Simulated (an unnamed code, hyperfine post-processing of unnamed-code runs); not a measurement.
# SrCrF4: isotropic lines and sites in a paramagnetic 19F spectrum

Calculated values: DFT, PBEsol+U, plane-wave PAW, default files (PAW set soft_2), collinear spin, scalar-relativistic (unnamed code), contact and point-dipole shifts scaled to 298 K with Θ = 0 K (a pure Curie law); spin-only moments, above the ordering temperature.

```
Sr Cr F
1.0
    -2.85536    2.86219    5.60330
     2.85536   -2.86219    5.60330
     2.85536    2.86219   -5.60330
Sr Cr F
2 2 8
Direct
  0.00000 0.50000 0.50000
  0.50000 0.00000 0.50000
  0.25000 0.25000 0.00000
  0.75000 0.75000 0.00000
  0.82875 0.45781 0.03297
  0.67125 0.70422 0.62906
  0.57517 0.20422 0.03297
  0.42483 0.79578 0.96703
  0.32875 0.29578 0.37094
  0.92483 0.95781 0.62906
  0.07517 0.04219 0.37094
  0.17125 0.54219 0.96703
```

19F MAS at 2.35 T (94.2 MHz), 62.5 kHz, 298 K; contact and dipolar shift alone, no orbital or quadrupolar part; lines under 1.5 % of the strongest are left out. NMR lines, with heights relative to the strongest:

```csv
position (ppm),intensity
3532.4,2.1
4196.0,10
4859.6,35
5523.2,98
6186.8,100
6850.4,65
7514.0,27
8177.6,53
8841.2,45
9504.8,27
10168.4,11
10832.0,3.2
```

Q: Find the isotropic shifts among the lines and assign them to the F sites.

Sidebands are spaced by 664 ppm (the spinning rate over the resonance of 94.2 MHz). An isotropic line need not be the tallest: it is the area-weighted centre of its own family of sidebands, and the one that stays put when the rate is changed. Isotropic shifts: 6850 ppm for atom 5 and the 7 atoms equivalent to it (bonded to 1 Cr at 2.04 Å), reduced anisotropy 3343 ppm.

The run (unnamed code, SCF and fields at the nuclei, PBEsol+U, spin-polarised, SrCrF4, 12 atoms, k-mesh 5×5×5, cutoff 420 eV) took 16 s on 4 threads of Arm Neoverse V2, shared host.

[Logs are printed without paths, hosts, clocks, repeated set-up lines and the standing remarks that a program may print on its own settings, such as how far it seeks lower states.]

[Hosts, paths, dates, database ids (printed as entryN), source tags and the programs' standing remarks are cut or masked in the printed files.]
